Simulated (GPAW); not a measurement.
```xyz
2
Lattice="0.000 3.342 3.342 3.342 0.000 3.342 3.342 3.342 0.000" Properties=species:S:1:pos:R:3 pbc="T T T" subject="TlBr (Fm-3m): one start, several treatments of the self-energy" method="DFT, LDA, plane waves, PAW (and 3 further levels or steps)" program="GPAW 26.7.0" settings_of_one_run="cutoff 450 eV, GPAW PAW setups 1.2.1 data release, 4×4×4 k-mesh, nbands 353" cost="6 runs, 8.6 min in all on 4 MPI ranks of Arm Neoverse V1, shared host (the runs of this entry)" notes="The cell and positions are those that the Materials Project relaxed with its own functionals (PBE, PBE+U or r2SCAN), kept fixed. This is not the form that TlBr usually takes at ambient conditions. Limits: no spin-orbit coupling. Bands and cutoff are finite, so the gap is not at the basis limit. The miss can reach some tenths of an eV and take either sign; the mesh is an error of its own. The program warns of a poor linear fit in the extrapolation of some level, so the extrapolated values are rough." g0w0_godby_needs_plasmon_pole="3.042 eV" one_shot_hse06="2.775 eV" g0w0_extrapolated_in_the_cutoff="3.339 eV" one_shot_hartree_fock="7.614 eV" g0w0_full_frequency_hilbert_transform="3.046 eV" known_limits="not at the basis limit; no spin-orbit coupling"
Tl    0.000    0.000    0.000
Br    3.342    3.342    3.342
```

[Paths, hosts, dates, memory and timing lines, banners, echoed tables and standing remarks are left out of the program output.]

[Logs are printed without paths, hosts, clocks, repeated set-up lines and the standing remarks that a program may print on its own settings, such as how far it seeks lower states.]

[Runs of the session that timed out or met a known fault of the program may be left out.]

[Hosts, paths, dates, database ids (printed as entryN), source tags and the programs' standing remarks are cut or masked in the printed files.]
